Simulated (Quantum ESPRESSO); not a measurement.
# PbS (Galena): functionals and potentials for phonons, part 2 of 6

Aim: how far do the phonons of PbS (Galena) hang on the functional and the potentials?

Quantum ESPRESSO 7.5; DFT LDA, scalar-relativistic, plane waves, PseudoDojo norm-conserving pseudopotentials.

So far. Step 2 (A probe with smearing): A gap of 0.24 eV on this mesh is too small to trust, so smearing is kept; the start stands at -2.7 GPa. Step 4 (Self-consistent run for the response): The cell stands at -0.005 GPa, close enough for phonons.

The database entry behind the starting cell differs from later determinations by our own check (about 0.1 % short), so it need not match the best structure at ambient conditions.

**5. Linear response at Γ**

At q = 0 one unit cell holds all displacements; symmetry groups them into irreducible representations that are solved one by one. With smeared occupations no response to a homogeneous field can be asked.

Input file ph.in:

```
phonons
 &inputph
    prefix='x',
    outdir='./tmp',
    fildyn='g.dyn',
    tr2_ph=1.0d-18,
    alpha_mix(1)=0.4,
    nmix_ph=8,
 /
0.000000000000 0.000000000000 0.000000000000
```

Started as:

```bash
OMP_NUM_THREADS=1 mpirun -n 4 ph.x -nk 4 -in ph.in > ph.out
```

Output:

```text
[banners, grids, parts of the stress and lines that vanish by symmetry left out]
[banner, memory and clock lines left out]
Program PHONON v.7.5

     ./tmp/x.save/

     IMPORTANT: XC functional enforced from input :
     Exchange-correlation= PW
                           (   1   4   0   0   0   0   0)
     Any further DFT definition will be discarded
     Please, verify this is what you really want

     G-vector sticks info

     Reading collected, re-writing distributed wavefunctions in ./tmp/

     Number and degeneracy of irreps per q-point
       N         xq(1)         xq(2)         xq(3)   N irreps
       1   0.000000000   0.000000000   0.000000000       2
        3   3

     Calculation of q =    0.0000000   0.0000000   0.0000000

     phonons

     bravais-lattice index     =            2
     lattice parameter (alat)  =      11.0482  a.u.
     unit-cell volume          =     337.1422 (a.u.)^3
     number of atoms/cell      =            2
     number of atomic types    =            2
     kinetic-energy cut-off    =      56.0000  Ry
     charge density cut-off    =     224.0000  Ry
     convergence threshold     =      1.0E-18
     beta                      =       0.4000
     number of iterations used =            8
     Exchange-correlation= PW
                           (   1   4   0   0   0   0   0)

     celldm(1)=   11.04819  celldm(2)=    0.00000  celldm(3)=    0.00000
     celldm(4)=    0.00000  celldm(5)=    0.00000  celldm(6)=    0.00000

     crystal axes: (cart. coord. in units of alat)
               a(1) = ( -0.5000  0.0000  0.5000 )
               a(2) = (  0.0000  0.5000  0.5000 )
               a(3) = ( -0.5000  0.5000  0.0000 )

     reciprocal axes: (cart. coord. in units 2 pi/alat)
               b(1) = ( -1.0000 -1.0000  1.0000 )
               b(2) = (  1.0000  1.0000  1.0000 )
               b(3) = ( -1.0000  1.0000 -1.0000 )

     Atoms inside the unit cell:

     Cartesian axes

     site n.  atom      mass           positions (alat units)
        1  Pb    207.2000   tau(    1) = (    0.00000    0.00000    0.00000  )
        2  S      32.0600   tau(    2) = (   -0.50000    0.50000    0.50000  )

     Computing dynamical matrix for
                    q = (   0.0000000   0.0000000   0.0000000 )

     49 Sym.Ops. (with q -> -q+G )

     G cutoff =  692.5806  (  19195 G-vectors)     FFT grid: ( 40, 40, 40)

     number of k points=    72  Gaussian smearing, width (Ry)=  0.0020
                       cart. coord. in units 2pi/alat
        k(    1) = (   0.0000000   0.0000000   0.0000000), wk =   0.0011574
        k(    2) = (  -0.0833333   0.0833333  -0.0833333), wk =   0.0092593
        k(    3) = (  -0.1666667   0.1666667  -0.1666667), wk =   0.0092593
        [... further k-points left out ...]

     PseudoPot. # 1 for Pb read from file:
     ./pseudo/Pb.upf
     Pseudo is Norm-conserving + core correction, Zval = 14.0
     Using radial grid of 1638 points,  6 beta functions with:
                l(1) =   0
                l(2) =   0
                l(3) =   1
                l(4) =   1
                l(5) =   2
                l(6) =   2

     PseudoPot. # 2 for S  read from file:
     ./pseudo/S.upf
     Pseudo is Norm-conserving + core correction, Zval =  6.0
     Using radial grid of 1132 points,  6 beta functions with:
                l(1) =   0
                l(2) =   0
                l(3) =   1
                l(4) =   1
                l(5) =   2
                l(6) =   2

     Mode symmetry, O_h (m-3m)  point group:

     Atomic displacements:
     There are    2 irreducible representations

     Representation     1      3 modes -  To be done

     Representation     2      3 modes -  To be done

     Alpha used in Ewald sum =   2.2000

     Representation #   1 modes #   1   2   3

     Self-consistent Calculation
      iter #   1   av.it.:   6.4
      thresh= 1.000E-02 alpha_mix =  0.400 |ddv_scf|^2 =  2.016E-07
      iter #   2   av.it.:  13.4
      thresh= 4.490E-05 alpha_mix =  0.400 |ddv_scf|^2 =  7.388E-09
      iter #   3   av.it.:  13.7
      thresh= 8.596E-06 alpha_mix =  0.400 |ddv_scf|^2 =  7.613E-10
      iter #   4   av.it.:  12.9
      thresh= 2.759E-06 alpha_mix =  0.400 |ddv_scf|^2 =  8.493E-11
      iter #   5   av.it.:  13.4
      thresh= 9.216E-07 alpha_mix =  0.400 |ddv_scf|^2 =  7.134E-13
      iter #   6   av.it.:  14.3
      thresh= 8.446E-08 alpha_mix =  0.400 |ddv_scf|^2 =  4.894E-15
      iter #   7   av.it.:  13.5
      thresh= 6.996E-09 alpha_mix =  0.400 |ddv_scf|^2 =  7.596E-16
      iter #   8   av.it.:  14.5
      thresh= 2.756E-09 alpha_mix =  0.400 |ddv_scf|^2 =  1.684E-18
      iter #   9   av.it.:  14.1
      thresh= 1.298E-10 alpha_mix =  0.400 |ddv_scf|^2 =  1.128E-19

     End of self-consistent calculation

     Convergence has been achieved

     Representation #   2 modes #   4   5   6

     Self-consistent Calculation
      iter #   1   av.it.:   9.3
      thresh= 1.000E-02 alpha_mix =  0.400 |ddv_scf|^2 =  2.901E-06
      iter #   2   av.it.:  14.2
      thresh= 1.703E-04 alpha_mix =  0.400 |ddv_scf|^2 =  1.340E-08
      iter #   3   av.it.:  13.5
      thresh= 1.158E-05 alpha_mix =  0.400 |ddv_scf|^2 =  2.467E-09
      iter #   4   av.it.:  13.9
      thresh= 4.967E-06 alpha_mix =  0.400 |ddv_scf|^2 =  1.454E-10
      iter #   5   av.it.:  13.8
      thresh= 1.206E-06 alpha_mix =  0.400 |ddv_scf|^2 =  4.454E-12
      iter #   6   av.it.:  13.6
      thresh= 2.110E-07 alpha_mix =  0.400 |ddv_scf|^2 =  1.739E-14
      iter #   7   av.it.:  13.0
      thresh= 1.319E-08 alpha_mix =  0.400 |ddv_scf|^2 =  3.411E-15
      iter #   8   av.it.:  13.6
      thresh= 5.840E-09 alpha_mix =  0.400 |ddv_scf|^2 =  6.634E-18
      iter #   9   av.it.:  14.1
      thresh= 2.576E-10 alpha_mix =  0.400 |ddv_scf|^2 =  5.619E-19

     End of self-consistent calculation

     Convergence has been achieved

     Number of q in the star =    1
     List of q in the star:
          1   0.000000000   0.000000000   0.000000000

     Diagonalizing the dynamical matrix

     q = (    0.000000000   0.000000000   0.000000000 )

 **************************************************************************
     freq (    1) =      -0.041012 [THz] =      -1.368002 [cm-1]
     freq (    2) =      -0.041012 [THz] =      -1.368002 [cm-1]
     freq (    3) =      -0.041012 [THz] =      -1.368002 [cm-1]
     freq (    4) =       2.079448 [THz] =      69.362934 [cm-1]
     freq (    5) =       2.079448 [THz] =      69.362934 [cm-1]
     freq (    6) =       2.079448 [THz] =      69.362934 [cm-1]
 **************************************************************************

     Mode symmetry, O_h (m-3m)  point group:

     freq (   1-   3) =         -1.4  [cm-1]   --> T_1u G_15  G_4- I
     freq (   4-   6) =         69.4  [cm-1]   --> T_1u G_15  G_4- I
```

Elapsed: 69 s, on 4 MPI ranks of AMD EPYC 9R45, shared host; 4.6 min of CPU time.

This step gave:

* largest acoustic frequency at the zone centre before the sum rule: -1.37 cm⁻¹
* highest optical zone-centre mode (no LO-TO term): 69.36 cm⁻¹
* lowest optical zone-centre mode: 69.36 cm⁻¹

The acoustic modes at Γ come out as far as 1.4 cm⁻¹ from zero, where they should vanish, a small numerical error.

**6. Modes with the sum rule**

A rigid shift of the crystal must cost nothing, but grids and finite bases break this; the acoustic sum rule is imposed before the matrix is diagonalised again.

Input file dynmat.in:

```
 &input
    fildyn='g.dyn',
    asr='simple',
    fileig='dynmat.eig',
 /
```

Started as:

```bash
dynmat.x -in dynmat.in > dynmat.out
```

Output:

```text
[banner, memory and clock lines left out]
Program DYNMAT v.7.5

     Reading Dynamical Matrix from file g.dyn
     ...Force constants read
     ...epsilon and Z* not read (not found on file)
     A direction for q was not specified:TO-LO splitting will be absent

     Polarizability (A^3 units)
     multiply by 1.000000 for Clausius-Mossotti correction
         0.000000    0.000000    0.000000
         0.000000    0.000000    0.000000
         0.000000    0.000000    0.000000

     IR activities are in (D/A)^2/amu units

# mode   [cm-1]    [THz]      IR
    1     -0.00   -0.0000    0.0000
    2     -0.00   -0.0000    0.0000
    3      0.00    0.0000    0.0000
    4     69.37    2.0797    0.0000
    5     69.37    2.0797    0.0000
    6     69.37    2.0797    0.0000
```

Elapsed: 0.61 s, on 1 thread.

This step gave:

| Quantity | Value |
| --- | --- |
| highest optical zone-centre mode (no LO-TO term) | 69.37 cm⁻¹ |
| lowest optical zone-centre mode | 69.37 cm⁻¹ |

Unit eigenvectors of the mass-weighted matrix after the sum rule; no LO-TO term. The modes at Γ (shares of kinetic energy by element, %):

| mode | frequency (cm⁻¹) | symmetry | Pb % | S % |
| --- | --- | --- | --- | --- |
| 1 | 0.0 | acoustic | 87 | 13 |
| 2 | 0.0 | acoustic | 87 | 13 |
| 3 | 0.0 | acoustic | 87 | 13 |
| 4 | 69.4 | T1u | 13 | 87 |
| 5 | 69.4 | T1u | 13 | 87 |
| 6 | 69.4 | T1u | 13 | 87 |

Displacements in mode 5 (69.4 cm⁻¹), the largest set to 1:
```
Pb1  0.00  0.00 -0.15
S2   0.00  0.00  1.00
```

The rule moves no optical mode by more than 0.1 cm⁻¹.

**7. Relaxing the cell and atoms, PBE, PseudoDojo NC**

Each level has its own equilibrium cell, and frequencies belong to that cell.

The potential files change with the level, under the same file names as before.

This step: DFT PBE, scalar-relativistic, plane waves, PseudoDojo norm-conserving pseudopotentials (Quantum ESPRESSO 7.5).

Input file relax.in:

```
 &control
    calculation='vc-relax',
    prefix='x',
    outdir='./tmp',
    pseudo_dir='./pseudo',
    tprnfor=.true.,
    tstress=.true.,
    forc_conv_thr=2.0d-05,
    etot_conv_thr=1.0d-07,
    nstep=40,
 /
 &system
    ibrav=2,
    celldm(1)=11.04818729,
    nat=2,
    ntyp=2,
    ecutwfc=74,
    occupations='smearing',
    smearing='gaussian',
    degauss=0.002,
 /
 &electrons
    conv_thr=1.0d-11,
    mixing_beta=0.7,
    electron_maxstep=100,
 /
 &ions
 /
 &cell
    press_conv_thr=0.2,
 /
ATOMIC_SPECIES
 Pb    207.2000  Pb.upf
 S      32.0600  S.upf
ATOMIC_POSITIONS crystal
 Pb     0.000000000   0.000000000   0.000000000
 S      0.500000000   0.500000000   0.500000000
K_POINTS automatic
 12 12 12 0 0 0
```

Started as:

```bash
OMP_NUM_THREADS=1 mpirun -n 4 pw.x -nk 4 -in relax.in > relax.out
```

Output:

```text
[banners, grids, parts of the stress and lines that vanish by symmetry left out]
[banner, memory and clock lines left out]
Program PWSCF v.7.5

[...]
kinetic-energy cutoff     =      74.0000  Ry
     charge density cutoff     =     296.0000  Ry
     scf convergence threshold =      1.0E-11
[...]
energy convergence thresh.=      1.0E-07
     force convergence thresh. =      2.0E-05
     press convergence thresh. =      2.0E-01
     Exchange-correlation= PBE
                           (   1   4   3   4   0   0   0)
[...]
48 Sym. Ops., with inversion, found
[...]
number of k points=    72  Gaussian smearing, width (Ry)=  0.0020
[...]
End of self-consistent calculation
[...]
the Fermi energy is     9.5737 ev
!    total energy              =    -162.84781138 Ry
[...]
press convergence thresh. =      2.0E-01
     Exchange-correlation= PBE
                           (   1   4   3   4   0   0   0)
[...]
48 Sym. Ops., with inversion, found
[...]
number of k points=    72  Gaussian smearing, width (Ry)=  0.0020
[...]
c_bands:  1 eigenvalues not converged
     c_bands:  1 eigenvalues not converged
     c_bands:  1 eigenvalues not converged
[...]
End of self-consistent calculation
[...]
the Fermi energy is     8.4473 ev
!    total energy              =    -162.85260149 Ry
[...]
convergence has been achieved in  13 iterations
[...]
atom    1 type  1   force =     0.00000000   -0.00000000   -0.00000000
     atom    2 type  2   force =    -0.00000000    0.00000000    0.00000000
     Total force =     0.000000     Total SCF correction =     0.000000
[...]
total   stress  (Ry/bohr**3)                   (kbar)     P=       -0.03
[...]
XML data file, charge density, pseudopotentials, collected wavefunctions
```

The job ended after 57 s (4 MPI ranks).

Relaxation path:

| step | energy less that of the first step (eV) | largest force (eV/Å) | pressure (GPa) | volume (Å³) |
| --- | --- | --- | --- | --- |
| 1 | 0.0000 | 0.0000 | 5.22 | 49.96 |
| 2 | -0.0357 | 0.0000 | 3.35 | 51.30 |
| 3 | -0.0584 | 0.0000 | 1.52 | 52.80 |
| 4 | -0.0651 | 0.0000 | 0.13 | 54.13 |
| 5 | -0.0651 | 0.0000 | 0.01 | 54.25 |
| 6 | -0.0651 | 0.0000 | 0.00 | 54.26 |
| 7 | -0.0652 | 0.0000 | 0.00 | 54.26 |

| conventional cell, symmetrised | before | after | change |
| --- | --- | --- | --- |
| a (Å) | 5.846 | 6.010 | +2.8 % |
| b (Å) | 5.846 | 6.010 | +2.8 % |
| c (Å) | 5.846 | 6.010 | +2.8 % |
| volume (Å³/atom) | 24.98 | 27.13 | +8.6 % |

Final coordinates:

```
CELL_PARAMETERS angstrom
-3.00481 0.00000 3.00481
0.00000 3.00481 3.00481
-3.00481 3.00481 0.00000
ATOMIC_POSITIONS crystal
Pb 0.00000 0.00000 0.00000
S 0.50000 0.50000 0.50000
```

Read from the output:

```yaml
volume_per_atom: 27.13 Å³
pressure: -0.003000 GPa
gap_on_the_k_mesh: 0.5040 eV
```

The volume changes by +8.6 % from the cell with which this run began.

**8. Ground state, PBE, PseudoDojo NC**

Input file scf.in:

```
 &control
    calculation='scf',
    prefix='x',
    outdir='./tmp',
    pseudo_dir='./pseudo',
    tprnfor=.true.,
    tstress=.true.,
 /
 &system
    ibrav=2,
    celldm(1)=11.35651729,
    nat=2,
    ntyp=2,
    ecutwfc=62.0,
    occupations='smearing',
    smearing='gaussian',
    degauss=0.002,
 /
 &electrons
    conv_thr=1.0d-12,
    mixing_beta=0.7,
    electron_maxstep=100,
 /
ATOMIC_SPECIES
 Pb    207.2000  Pb.upf
 S      32.0600  S.upf
ATOMIC_POSITIONS crystal
 Pb     0.000000000   0.000000000   0.000000000
 S      0.500000000   0.500000000   0.500000000
K_POINTS automatic
 12 12 12 0 0 0
```

Started as:

```bash
OMP_NUM_THREADS=1 mpirun -n 4 pw.x -nk 4 -in scf.in > scf.out
```

Output:

```text
[banners, grids, parts of the stress and lines that vanish by symmetry left out]
[banner, memory and clock lines left out]
Program PWSCF v.7.5

[...]
kinetic-energy cutoff     =      62.0000  Ry
     charge density cutoff     =     248.0000  Ry
     scf convergence threshold =      1.0E-12
[...]
Exchange-correlation= PBE
                           (   1   4   3   4   0   0   0)
[...]
48 Sym. Ops., with inversion, found
[...]
number of k points=    72  Gaussian smearing, width (Ry)=  0.0020
[...]
End of self-consistent calculation
[...]
the Fermi energy is     8.4473 ev
!    total energy              =    -162.85258587 Ry
[...]
convergence has been achieved in  13 iterations
[...]
atom    1 type  1   force =     0.00000000    0.00000000    0.00000000
     atom    2 type  2   force =     0.00000000    0.00000000   -0.00000000
     Total force =     0.000000     Total SCF correction =     0.000000
[...]
total   stress  (Ry/bohr**3)                   (kbar)     P=       -0.07
[...]
XML data file, charge density, pseudopotentials, collected wavefunctions
```

Run time: 11 s. Hardware: 4 MPI ranks.

Read from the output:

```
pressure : -0.007000 GPa
```

**9. Ground state, PBE, PseudoDojo NC**

Changes to scf.in since step 8:

```diff
@@ -14,5 +14,4 @@
     ecutwfc=62.0,
-    occupations='smearing',
-    smearing='gaussian',
-    degauss=0.002,
+    occupations='fixed',
+    nbnd=12,
  /
```

Output:

```text
[banners, grids, parts of the stress and lines that vanish by symmetry left out]
[banner, memory and clock lines left out]
Program PWSCF v.7.5

[...]
kinetic-energy cutoff     =      62.0000  Ry
     charge density cutoff     =     248.0000  Ry
     scf convergence threshold =      1.0E-12
[...]
Exchange-correlation= PBE
                           (   1   4   3   4   0   0   0)
[...]
48 Sym. Ops., with inversion, found
[...]
number of k points=    72
[...]
End of self-consistent calculation
[...]
highest occupied, lowest unoccupied level (ev):     8.0511    8.5551
!    total energy              =    -162.85258587 Ry
[...]
convergence has been achieved in  12 iterations
[...]
atom    1 type  1   force =     0.00000000    0.00000000    0.00000000
     atom    2 type  2   force =     0.00000000    0.00000000    0.00000000
     Total force =     0.000000     Total SCF correction =     0.000000
[...]
total   stress  (Ry/bohr**3)                   (kbar)     P=       -0.06
[...]
XML data file, charge density, pseudopotentials, collected wavefunctions
```

Elapsed: 9.5 s, on 4 MPI ranks.

Numbers from this step:

```yaml
pressure: -0.006000 GPa
```

**10. Zone-centre response, PBE, PseudoDojo NC**

It starts from a fresh copy of the ground state of step 9.

Changes to ph.in since step 5:

```diff
@@ -6,4 +6,3 @@
     tr2_ph=1.0d-18,
-    alpha_mix(1)=0.4,
-    nmix_ph=8,
+    epsil=.true.,
  /
```

Started as:

```bash
OMP_NUM_THREADS=1 mpirun -n 4 ph.x -nk 4 -in ph.in > ph.out
```

Output:

```text
[banners, grids, parts of the stress and lines that vanish by symmetry left out]
[banner, memory and clock lines left out]
Program PHONON v.7.5

[...]
Exchange-correlation= PBE
                           (   1   4   3   4   0   0   0)
[...]
kinetic-energy cut-off    =      62.0000  Ry
     charge density cut-off    =     248.0000  Ry
     convergence threshold     =      1.0E-18
[...]
Exchange-correlation= PBE
                           (   1   4   3   4   0   0   0)
[...]
q = (   0.0000000   0.0000000   0.0000000 )
     49 Sym.Ops. (with q -> -q+G )
     G cutoff =  810.1814  (  24045 G-vectors)     FFT grid: ( 45, 45, 45)
     number of k points=    72
[...]
Mode symmetry, O_h (m-3m)  point group:
[...]
Dielectric constant
[...]
End of electric fields calculation
          Dielectric constant in cartesian axis
          (      16.066990146      -0.000000000      -0.000000000 )
[...]
Ey  (       -0.00000        4.34460        0.00000 )
      Ez  (       -0.00000        0.00000        4.34460 )
           atom    2  S     Mean Z*:       -4.34342
      Ex  (       -4.34342       -0.00000       -0.00000 )
      Ey  (        0.00000       -4.34342        0.00000 )
      Ez  (       -0.00000        0.00000       -4.34342 )
          Effective charges Sum: Mean:        0.00117
[...]
Effective charges (d Force / dE) in cartesian axis with asr applied:
           atom    1  Pb    Mean Z*:        4.34401
[...]
atom    2  S     Mean Z*:       -4.34401
[...]
q = (    0.000000000   0.000000000   0.000000000 )
[...]
freq (    1) =      -0.032495 [THz] =      -1.083914 [cm-1]
     freq (    2) =      -0.032495 [THz] =      -1.083914 [cm-1]
     freq (    3) =      -0.032495 [THz] =      -1.083914 [cm-1]
     freq (    4) =       1.462235 [THz] =      48.774898 [cm-1]
     freq (    5) =       1.462235 [THz] =      48.774898 [cm-1]
     freq (    6) =       1.462235 [THz] =      48.774898 [cm-1]
[...]
Mode symmetry, O_h (m-3m)  point group:
     freq (   1-   3) =         -1.1  [cm-1]   --> T_1u G_15  G_4- I
     freq (   4-   6) =         48.8  [cm-1]   --> T_1u G_15  G_4- I
```

Wall time 3 min (4 MPI ranks); 12 min of CPU time.

Read from the output:

| Property | Result |
| --- | --- |
| miss of the charge sum rule | 0.001180 e |
| largest acoustic frequency at the zone centre before the sum rule | -1.08 cm⁻¹ |
| highest optical zone-centre mode (no LO-TO term) | 48.77 cm⁻¹ |
| lowest optical zone-centre mode | 48.77 cm⁻¹ |
| mean high-frequency dielectric constant | 16.07 |
| largest Born charge in size (third of the trace) | 4.345 e |

Born charge (rows field, columns displacement), before the sum rule (e), principal values of the symmetric part by kind of site:

| atom | atoms with these values | low | middle | high | mean |
| --- | --- | --- | --- | --- | --- |
| Pb1 | 1 | 4.34 | 4.34 | 4.34 | 4.34 |
| S2 | 1 | -4.34 | -4.34 | -4.34 | -4.34 |

In full for Pb1:

```
4.34 0.00 0.00
0.00 4.34 0.00
0.00 0.00 4.34
```

The acoustic modes at Γ come out as far as 1.1 cm⁻¹ from zero, where they should vanish, a small numerical error; the Born charges miss their sum rule by 0.0012 e, which is good.

(Part 2 of 6 ends here.)

[Host names and launcher messages were left out of these logs when they were recorded.]

[Logs are printed without paths, hosts, clocks, repeated set-up lines and the standing remarks that a program may print on its own settings, such as how far it seeks lower states.]

[Hosts, paths, dates, database ids (printed as entryN), source tags and the programs' standing remarks are cut or masked in the printed files.]
